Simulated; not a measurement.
## Effective band structure of Nd3In

The structure is cubic, space group Pm-3m (No. 221). The conventional cell has a = 4.940 Å, b = 4.940 Å, c = 4.940 Å, α = 90.00°, β = 90.00°, γ = 90.00°. Nd has 8 Nd at 3.49 Å and 4 In at 3.49 Å nearest. In has 12 Nd at 3.49 Å nearest. Farther neighbours are not listed.

```xyz
4
Lattice="4.9400 0.0000 0.0000 0.0000 4.9400 0.0000 0.0000 0.0000 4.9400" Properties=species:S:1:pos:R:3 pbc="T T T"
Nd    2.4700    2.4700    0.0000
Nd    2.4700    0.0000    2.4700
Nd    0.0000    2.4700    2.4700
In    0.0000    0.0000    0.0000
```

- method: DFT, LDA+U, plane-wave PAW, default files, scalar-relativistic
- program: unnamed code
- settings: cutoff 420 eV, 8×8×8 k-mesh, Fermi-Dirac occupations, smearing width 0.05 eV, collinear spin, photon energies (21.2, 100, 1486.7, 5414.7) eV, gaussian fwhm 0.3 eV, lorentzian fwhm at zero 0.05 eV, sample temperature 300 K, light linear, analyser angle 54.7 deg from the beam (unpolarised) or the polarisation (linear), emission gaussian fwhm 0.3 eV, DOS k mesh 10×10×10, DOS method tetrahedron, spectral half width 0.2 eV, supercell matrix ([-1, 1, 1], [1, -1, 1], [1, 1, -1]), primitive lattice ([0.0, 2.47, 2.47], [2.47, 0.0, 2.47], [2.47, 2.47, 0.0]) Å, paw, starting moments 3 3 3 0 μB
- cost: 1 run, 1.7 min in all on 4 threads of Intel Xeon Platinum 8488C (Sapphire Rapids), shared host (the runs of this entry)
- notes: In doubt: a part-filled 4f shell, where there is one, can sit in one of many states, so energies may not be the lowest and differences between runs may mislead; derivatives with an open 4f shell can jump between states, which bears on forces and vibrations. The run is spin-polarised, with a total moment of 10.42 μB a cell (absolute 10.45). The program’s warnings: filled band counts differ across k points, given moment on shells and moment headroom below auto. At 1486.7 eV the valence spectrum has its highest listed peak within 13 eV at 5.2 eV (Nd 4f), and the deeper In 4d line at 13.7 eV is higher still (without the spin–orbit splitting that a measurement shows). Band theory can’t give the multiplets or the screened and unscreened peaks that open f shells show in photoemission, so the f part is a rough guide. Spin–orbit coupling is left out, which matters for the heavy atoms here.
- least gap of the main run, on its meshes and path: under 0.05 eV or none
- weight of the stored levels near the edges (6 eV each way at most) held by levels of under half a state: 59 %, in 17.1 levels a point
- strongest listed peak within 13 eV of the zero, at 1486.7 eV: 5.2 eV binding, mostly Nd 4f
- strongest listed peak within 13 eV of the zero, at 21.2 eV: 0.7 eV binding, mostly Nd 5d
- Nd 4f centre of the filled part: -5.14 eV (3.1 states an atom)

In Nd3In, 8 % of the unfolded weight of the stored levels near the edges (6 eV each way at most) lies in levels of weight 0.8 or more, which follow one band of the small cell, and 59 % in levels under 0.5 (counting the strongest levels, 40 or so a point); close or degenerate levels can share a band's weight without a visible splitting, and the cell has no clear gap on its mesh. At 21.2 eV the valence spectrum has its highest listed peaks within 10.8 eV at 0.7 eV (Nd 5d), 0.8 eV (Nd 5d) and 5.2 eV (Nd 4f).

[Logs are printed without paths, hosts, clocks, repeated set-up lines and the standing remarks that a program may print on its own settings, such as how far it seeks lower states.]

[Hosts, paths, dates, database ids (printed as entryN), source tags and the programs' standing remarks are cut or masked in the printed files.]

[Maps of the electrostatic potential energy from the program leave out the sawtooth potential of an applied field or a dipole correction, so their vacuum need not be flat; work functions include it.]
